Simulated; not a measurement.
# TaC (Fm-3m): in-plane stress against strain, fitted and tested on a withheld row

The database entry behind the starting cell differs from later determinations by our own check (0.1 to 0.3 % short, probably kX units), so it need not match the best structure at ambient conditions.

System: TaC (Fm-3m), 1 C and 1 Ta in the cell. From the study “TaC (Fm-3m) under biaxial strain in the (111) plane”.

Method: DFT PBEsol, scalar-relativistic, plane waves, PAW; PAW set soft_1. Settings shared by all rows: cutoff 420 eV, 16×16×16 k-mesh. Spin-orbit coupling is left out, which can matter for the heavy elements here. The runs are without spin polarisation, although the cell has an odd electron count. The PAW files were made for PBE; the program adapts parts of them to the functional of the run, but their partial waves stay those of PBE, an approximation that was not tested in this session. Only the zone centre was solved, so an instability at another wavevector cannot show here.

Stress is positive in compression; energies are extrapolated to zero smearing, and E0 is that at rest; the edges not held and the atoms are relaxed in each cell; all runs use 16×16×16 k points and Methfessel-Paxton smearing of 0.2 eV.

Computed values, one withheld:

```tsv
strain (%)	in-plane stress (GPa)
-4	30.08
-3	?
-2	14.44
-1	7.01
0	0.00
1	-6.48
2	-12.47
3	-17.94
4	-22.92
```

What in-plane stress should the row at strain = -3 % hold? Fit a suitable law to the other rows.

**Law.** Hooke's law makes the stress proportional to the strain at first, and higher-order elasticity bends the line, so a cubic is fitted; stress is positive in compression. In symbols, σ = c0 + c1 x + c2 x² + c3 x³, x in %, with in-plane stress in GPa.

**Fit.** Least squares on 8 rows gives c0 = 0.056949, c1 = -6.7502, c2 = 0.22158 and c3 = 0.0079399.

```tsv
strain (%)	computed	fit	computed − fit
-4	30.08	30.095	-0.015
-2	14.44	14.380	0.060
-1	7.01	7.021	-0.011
0	0.00	0.057	-0.057
1	-6.48	-6.464	-0.016
2	-12.47	-12.494	0.024
3	-17.94	-17.985	0.045
4	-22.92	-22.890	-0.030
```

The slope at zero strain gives a biaxial modulus of −100 c1 = 675 GPa in the (111) plane.

**Prediction.** At strain = -3 % the law predicts 22.087 GPa. The computed value is 22.15 GPa, 0.063 above the prediction (0.3 % of it). The row lies between fitted rows, so this is an interpolation. The miss is 1.7 times the rms residual of the fit, 0.037.

Measured cost of this study's runs, whether or not they are used above (PBEsol, TaC, 2 atoms, k-mesh 16×16×16, cutoff 420 eV), all on 4 threads of Arm Neoverse V1, shared host:

| run | runs | wall time |
| --- | --- | --- |
| cell relaxation | 10 | 3.4 to 15 s each |
| DFPT phonons | 9 | 9.6 to 28 s each |

[Logs are printed without paths, hosts, clocks, repeated set-up lines and the standing remarks that a program may print on its own settings, such as how far it seeks lower states.]

[Hosts, paths, dates, database ids (printed as entryN), source tags and the programs' standing remarks are cut or masked in the printed files.]
